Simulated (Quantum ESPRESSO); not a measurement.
# Collinear magnetic orders of CsCo2S2 with Quantum ESPRESSO

Does CsCo2S2 prefer parallel or opposed moments, or none?

Main program and level: Quantum ESPRESSO 7.5; PBE; plane waves with GBRV 1.5 PBE potentials, no spin-orbit coupling.

## Step 1: Set-up

Symmetry: I4/mmm, No. 139, tetragonal system. The conventional cell has a = 3.766 Å, b = 3.766 Å, c = 14.736 Å, α = 90.00°, β = 90.00°, γ = 90.00°. Nearest to Cs lie 8 S at 3.52 Å and 4 Cs at 3.77 Å. Nearest to Co lie 4 S at 2.33 Å. S has 4 Co at 2.33 Å and 4 Cs at 3.52 Å nearest. Farther neighbours and most contacts between anions are not listed.

As a file:

```cif
data_structure
_symmetry_space_group_name_H-M 'I4/mmm'
_symmetry_Int_Tables_number 139
_cell_length_a 3.7657
_cell_length_b 3.7657
_cell_length_c 14.7360
_cell_angle_alpha 90.000
_cell_angle_beta 90.000
_cell_angle_gamma 90.000
_cell_volume 208.97
loop_
_atom_site_label
_atom_site_type_symbol
_atom_site_symmetry_multiplicity
_atom_site_Wyckoff_symbol
_atom_site_fract_x
_atom_site_fract_y
_atom_site_fract_z
_atom_site_occupancy
Cs1 Cs 2 a 0.00000 0.00000 0.00000 1
Co1 Co 4 d 0.00000 0.50000 0.25000 1
S1 S 4 e 0.00000 0.00000 0.34346 1
```

The cell comes from Materials Project 2023-11-01, a database of computed structures, and need not be the stable phase.

## Step 2: Run 1, typed as ferro ++

The signs are those of the starting moments on the seeded atoms, the atoms that are given a moment.

pw.in reads:

```
&CONTROL
  calculation = 'scf'
  prefix = 'pwscf'
  outdir = './tmp'
  pseudo_dir = './pseudo'
  disk_io = 'nowf'
/
&SYSTEM
  ibrav = 0
  nat = 5
  ntyp = 3
  ecutwfc = 40
  ecutrho = 280
  nbnd = 40
  occupations = 'smearing'
  smearing = 'fd'
  degauss = 0.00734986
  nspin = 2
  starting_magnetization(1) = 0
  starting_magnetization(2) = 0.1765
  starting_magnetization(3) = 0
/
&ELECTRONS
  conv_thr = 1d-08
  electron_maxstep = 150
  mixing_beta = 0.3
/
ATOMIC_SPECIES
Cs    132.9055 cs_pbe_v1.uspp.F.UPF
Co     58.9332 co_pbe_v1.2.uspp.F.UPF
S      32.0600 s_pbe_v1.4.uspp.F.UPF
CELL_PARAMETERS angstrom
  -1.8828744169    1.8828744169    7.3679823792
   1.8828744169   -1.8828744169    7.3679823792
   1.8828744169    1.8828744169   -7.3679823792
ATOMIC_POSITIONS crystal
Cs      0.0000000000    0.0000000000    0.0000000000
Co      0.7500000000    0.2500000000    0.5000000000
Co      0.2500000000    0.7500000000    0.5000000000
S       0.3434561400    0.3434561400    0.0000000000
S       0.6565438600    0.6565438600    0.0000000000
K_POINTS automatic
8 8 8 0 0 0
```

Launch:

```sh
> OMP_NUM_THREADS=1 mpirun -n 4 pw.x -nk 4 -in pw.in > pw.out
```

The log of the run:

```text
Program PWSCF v.7.5 starts

     Message from routine setup:
     using ibrav=0 with symmetry is DISCOURAGED, use correct ibrav instead

     K-points division:     npool     =       4
     Subspace diagonalization in iterative solution of the eigenvalue problem:

     G-vector sticks info
     --------------------
     sticks:   dense  smooth     PW     G-vecs:    dense   smooth      PW
     Sum        3121    1781    637                55763    24077    5225

     Using Slab Decomposition

     bravais-lattice index     =            0
     lattice parameter (alat)  =      14.8048  a.u.
     unit-cell volume          =     705.0954 (a.u.)^3
     number of atoms/cell      =            5
     number of atomic types    =            3
     number of electrons       =        55.00
     number of Kohn-Sham states=           40
     kinetic-energy cutoff     =      40.0000  Ry
     charge density cutoff     =     280.0000  Ry
     scf convergence threshold =      1.0E-08
     mixing beta               =       0.3000
     number of iterations used =            8  plain     mixing
     Exchange-correlation=  SLA  PW   PBX  PBC
                           (   1   4   3   4   0   0   0)

     celldm(1)=  14.804843  celldm(2)=   0.000000  celldm(3)=   0.000000
     celldm(4)=   0.000000  celldm(5)=   0.000000  celldm(6)=   0.000000

     crystal axes: (cart. coord. in units of alat)
               a(1) = (  -0.240335   0.240335   0.940467 )
               a(2) = (   0.240335  -0.240335   0.940467 )
               a(3) = (   0.240335   0.240335  -0.940467 )

     reciprocal axes: (cart. coord. in units 2 pi/alat)
               b(1) = (  0.000000  2.080432  0.531651 )
               b(2) = (  2.080432  0.000000  0.531651 )
               b(3) = (  2.080432  2.080432  0.000000 )

     PseudoPot. # 1 for Cs read from file:
     cs_pbe_v1.uspp.F.UPF
     Pseudo is Ultrasoft + core correction, Zval =  9.0
     Generated by new atomic code, or converted to UPF format
     Using radial grid of  905 points,  6 beta functions with:
                l(1) =   0
                l(2) =   0
                l(3) =   1
                l(4) =   1
                l(5) =   2
                l(6) =   2
     Q(r) pseudized with  6 coefficients,  rinner =    1.500   1.500   1.500
                                                       1.500   1.500

     PseudoPot. # 2 for Co read from file:
     co_pbe_v1.2.uspp.F.UPF
     Pseudo is Ultrasoft + core correction, Zval = 17.0
     Generated by new atomic code, or converted to UPF format
     Using radial grid of  863 points,  6 beta functions with:
                l(1) =   0
                l(2) =   0
                l(3) =   1
                l(4) =   1
                l(5) =   2
                l(6) =   2
     Q(r) pseudized with  8 coefficients,  rinner =    1.200   1.200   1.200
                                                       1.200   1.200

     PseudoPot. # 3 for S  read from file:
     s_pbe_v1.4.uspp.F.UPF
     Pseudo is Ultrasoft + core correction, Zval =  6.0
     Generated by new atomic code, or converted to UPF format
     Using radial grid of  907 points,  6 beta functions with:
                l(1) =   0
                l(2) =   0
                l(3) =   1
                l(4) =   1
                l(5) =   2
                l(6) =   2
     Q(r) pseudized with  8 coefficients,  rinner =    1.300   1.300   1.300
                                                       1.300   1.300

     atomic species   valence    mass     pseudopotential
     Cs                9.00   132.90550     Cs( 1.00)
     Co               17.00    58.93320     Co( 1.00)
     S                 6.00    32.06000     S ( 1.00)

     Starting magnetic structure
     atomic species   magnetization
     Cs              0.000
     Co              0.176
     S               0.000

     16 Sym. Ops., with inversion, found

   Cartesian axes

     site n.     atom                  positions (alat units)
         1        Cs     tau(   1) = (   0.0000000   0.0000000   0.0000000  )
         2        Co     tau(   2) = (   0.0000000   0.2403347   0.4702336  )
         3        Co     tau(   3) = (   0.2403347   0.0000000   0.4702336  )
         4        S      tau(   4) = (  -0.0000000   0.0000000   0.6460184  )
         5        S      tau(   5) = (  -0.0000000  -0.0000000   1.2349159  )

     number of k points=    59  Fermi-Dirac smearing, width (Ry)=  0.0073
                       cart. coord. in units 2pi/alat
        k(    1) = (   0.0000000   0.0000000   0.0000000), wk =   0.0019531
        k(    2) = (   0.2600540   0.2600540   0.0000000), wk =   0.0078125
        k(    3) = (   0.5201081   0.5201081   0.0000000), wk =   0.0078125
        k(    4) = (   0.7801621   0.7801621   0.0000000), wk =   0.0078125
        k(    5) = (  -1.0402162  -1.0402162   0.0000000), wk =   0.0039062
        [... 54 further k-points ...]

     Dense  grid:    55763 G-vectors     FFT dimensions: (  80,  80,  80)

     Smooth grid:    24077 G-vectors     FFT dimensions: (  60,  60,  60)

     Check: negative core charge=   -0.000016
     Generating pointlists ...
     new r_m :   0.1855 (alat units)  2.7463 (a.u.) for type    1
     new r_m :   0.1228 (alat units)  1.8184 (a.u.) for type    2
     new r_m :   0.1228 (alat units)  1.8184 (a.u.) for type    3

     Initial potential from superposition of free atoms

     starting charge      52.9605, renormalised to      55.0000
     Starting wfcs are   47 randomized atomic wfcs

     Self-consistent Calculation

     iteration #  1     ecut=    40.00 Ry     beta= 0.30
     Davidson diagonalization with overlap
     ethr =  1.00E-02,  avg # of iterations =  4.5

     total energy              =    -704.38973484 Ry
     estimated scf accuracy    <      12.15732061 Ry

     total magnetization       =     5.12 Bohr mag/cell
     absolute magnetization    =     5.31 Bohr mag/cell

     iteration #  2     ecut=    40.00 Ry     beta= 0.30
     Davidson diagonalization with overlap
     ethr =  1.00E-02,  avg # of iterations =  3.0

     total energy              =    -706.59898781 Ry
     estimated scf accuracy    <      21.54848494 Ry

     total magnetization       =     0.38 Bohr mag/cell
     absolute magnetization    =     0.50 Bohr mag/cell

     iteration #  3     ecut=    40.00 Ry     beta= 0.30
     Davidson diagonalization with overlap
     ethr =  1.00E-02,  avg # of iterations =  2.0

     total energy              =    -708.42811982 Ry
     estimated scf accuracy    <       0.06863061 Ry

     total magnetization       =     4.58 Bohr mag/cell
     absolute magnetization    =     4.66 Bohr mag/cell

     [... further iterations left out ...]

     iteration # 12     ecut=    40.00 Ry     beta= 0.30
     Davidson diagonalization with overlap
     ethr =  7.64E-09,  avg # of iterations =  2.3

     total energy              =    -708.44635970 Ry
     estimated scf accuracy    <       0.00000117 Ry

     total magnetization       =     4.24 Bohr mag/cell
     absolute magnetization    =     4.37 Bohr mag/cell

     iteration # 13     ecut=    40.00 Ry     beta= 0.30
     Davidson diagonalization with overlap
     ethr =  2.12E-09,  avg # of iterations =  2.7

     total energy              =    -708.44636133 Ry
     estimated scf accuracy    <       0.00000010 Ry

     total magnetization       =     4.23 Bohr mag/cell
     absolute magnetization    =     4.36 Bohr mag/cell

     iteration # 14     ecut=    40.00 Ry     beta= 0.30
     Davidson diagonalization with overlap
     ethr =  1.78E-10,  avg # of iterations =  3.0

     total energy              =    -708.44636134 Ry
     estimated scf accuracy    <       0.00000008 Ry

     total magnetization       =     4.23 Bohr mag/cell
     absolute magnetization    =     4.36 Bohr mag/cell

     iteration # 15     ecut=    40.00 Ry     beta= 0.30
     Davidson diagonalization with overlap
     ethr =  1.37E-10,  avg # of iterations =  2.5

     Magnetic moment per site  (integrated on atomic sphere of radius R)
     atom   1 (R=0.185)  charge=  7.4212  magn=  0.0190
     atom   2 (R=0.123)  charge= 15.1758  magn=  1.8556
     atom   3 (R=0.123)  charge= 15.1758  magn=  1.8556
     atom   4 (R=0.123)  charge=  3.9164  magn=  0.1458
     atom   5 (R=0.123)  charge=  3.9164  magn=  0.1458

     End of self-consistent calculation

     Number of k-points >= 100: set verbosity='high' to print the bands.

     the Fermi energy is     9.5851 ev

!    total energy              =    -708.44636147 Ry
     estimated scf accuracy    <          6.3E-09 Ry
     smearing contrib. (-TS)   =      -0.01060176 Ry
     internal energy E=F+TS    =    -708.43575972 Ry

     The total energy is F=E-TS. E is the sum of the following terms:
     one-electron contribution =    -713.29378220 Ry
     hartree contribution      =     379.17060527 Ry
     xc contribution           =    -112.67866566 Ry
     ewald contribution        =    -261.63391712 Ry

     total magnetization       =     4.23 Bohr mag/cell
     absolute magnetization    =     4.36 Bohr mag/cell

     convergence has been achieved in  15 iterations

=------------------------------------------------------------------------------=
   JOB DONE.
=------------------------------------------------------------------------------=
```

The job ended after 3.3 min (4 MPI ranks of Arm Neoverse V2, shared host; peak memory 1 GiB; 13 min of CPU time).

Spin moment in the atom's sphere by atom:

| atom | spin moment in the atom's sphere (μB) |
| --- | --- |
| Cs1 | 0.02 |
| Co2 | 1.86 |
| Co3 | 1.86 |
| S4 | 0.15 |
| S5 | 0.15 |

This step gave:

| Quantity | Value |
| --- | --- |
| smearing term TS | 0.1442 eV |
| magnetization | 4.228 μB |
| absolute magnetization | 4.359 μB |
| final state | ferromagnetic |

Spin density in the ac plane of the conventional cell at fractional y = 0.000, with atoms of Cs and Co and S within 0.2 Å of it.

Values in e/Å³, 24 rows by 14 columns, each cell a mean:
```
0.0 0.0 0.0 0.0 0.0 0.0 0.0 0.0 0.0 0.0 0.0 0.0 0.0 0.0
0.0 0.0 0.0 0.0 0.0 0.0 0.0 0.0 0.0 0.0 0.0 0.0 0.0 0.0
0.0 0.0 0.0 0.0 0.0 0.0 0.0 0.0 0.0 0.0 0.0 0.0 0.0 0.0
0.0 0.0 0.0 0.0 0.0 0.0 0.0 0.0 0.0 0.0 0.0 0.0 0.0 0.0
0.0 0.0 0.0 0.0 0.0 0.1 0.1 0.1 0.1 0.1 0.0 0.0 0.0 0.0
0.0 0.0 0.0 0.0 0.2 0.8 2.6 3.6 1.7 0.4 0.1 0.0 0.0 0.0
0.0 0.0 0.0 0.0 0.1 0.5 1.6 2.0 1.1 0.3 0.0 0.0 0.0 0.0
0.0 0.0 0.0 0.0 0.0 0.0 0.0 0.0 0.0 0.0 0.0 0.0 0.0 0.0
0.0 0.0 0.1 0.0 0.0 0.0 0.0 0.0 0.0 0.0 0.0 0.0 0.0 0.0
0.0 0.0 0.0 0.0 0.0 0.0 0.0 0.0 0.0 0.0 0.0 0.0 0.0 0.0
0.0 0.0 0.0 0.0 0.0 0.0 0.0 0.0 0.0 0.0 0.0 0.0 0.0 0.0
0.0 0.0 0.0 0.0 0.0 0.0 0.0 0.0 0.0 0.0 0.0 0.0 0.0 0.0
0.0 0.0 0.0 0.0 0.0 0.0 0.0 0.0 0.0 0.0 0.0 0.0 0.0 0.0
0.0 0.0 0.0 0.0 0.0 0.0 0.0 0.0 0.0 0.0 0.0 0.0 0.0 0.0
0.0 0.0 0.0 0.0 0.0 0.0 0.0 0.0 0.0 0.0 0.0 0.0 0.0 0.0
0.0 0.0 0.0 0.0 0.0 0.0 0.0 0.0 0.0 0.0 0.0 0.0 0.0 0.0
0.0 0.0 0.0 0.0 0.0 0.1 0.1 0.1 0.1 0.0 0.0 0.0 0.0 0.0
0.0 0.0 0.0 0.0 0.1 0.8 2.7 3.7 1.8 0.4 0.1 0.0 0.0 0.0
0.0 0.0 0.0 0.0 0.1 0.6 1.5 1.9 1.1 0.3 0.1 0.0 0.0 0.0
0.0 0.0 0.0 0.0 0.0 0.0 0.0 0.0 0.0 0.0 0.0 0.0 0.0 0.0
0.0 0.0 0.0 0.0 0.0 0.0 0.0 0.0 0.0 0.0 0.0 0.0 0.0 0.0
0.0 0.0 0.0 0.0 0.0 0.0 0.0 0.0 0.0 0.0 0.0 0.0 0.0 0.0
0.0 0.0 0.0 0.0 0.0 0.0 0.0 0.0 0.0 0.0 0.0 0.0 0.0 0.0
0.0 0.0 0.0 0.0 0.0 0.0 0.0 0.0 0.0 0.0 0.0 0.0 0.0 0.0
```
Columns run along a (3.8 Å), rows up along c (14.7 Å), edges of the conventional cell, whose origin can differ from the input's. Atoms in or near the plane, at fractional coordinates: Cs at (0.00, 0.00), Co at (0.50, 0.75), Co at (0.50, 0.25), S at (0.00, 0.34), S at (0.00, 0.66).

Valence density in the ac plane of the conventional cell at fractional y = 0.000, with atoms of Cs and Co and S within 0.2 Å of it. It is the smooth field of the valence electrons, not physical close to the nuclei.

Ten steps, logarithmic in the rise over the least value, from '_' (0 e/Å³) to '@' (30 e/Å³), each cell a mean:
```
::::--::..________..::--::::
::::....______________..::::
____________________________
____________________________
________..::------..________
______..--**@@@@%%++::..____
::::....--++%%%%##==::..::::
::::--::....::::....::::--::
--::--::..________....::--::
::::....______________..::::
____________________________
____________________________
____________________________
....______________________..
--::::..____________..::::--
--::--::..________..::::--::
::::::::::::------::::::--::
........--**@@@@%%++::......
______..::++%%%%##==..______
__________....::....________
____________________________
____________________________
::::::..____________..::::::
::::----..________..::--::::
```
Columns run along a (3.8 Å), rows up along c (14.7 Å), edges of the conventional cell, whose origin can differ from the input's. Atoms in or near the plane, at fractional coordinates: Cs at (0.00, 0.00), Co at (0.50, 0.75), Co at (0.50, 0.25), S at (0.00, 0.34), S at (0.00, 0.66).

[end of part 1 of 3]

[Logs and program files are shortened in this print: banners, set-up blocks, solver, clock and traceback lines can be left out without a mark of their own.]

[Logs are printed without paths, hosts, clocks, repeated set-up lines and the standing remarks that a program may print on its own settings, such as how far it seeks lower states.]

[Hosts, paths, dates, database ids (printed as entryN), source tags and the programs' standing remarks are cut or masked in the printed files.]

[Where a cell is said to come from a database of computed structures, the database is the Materials Project.]
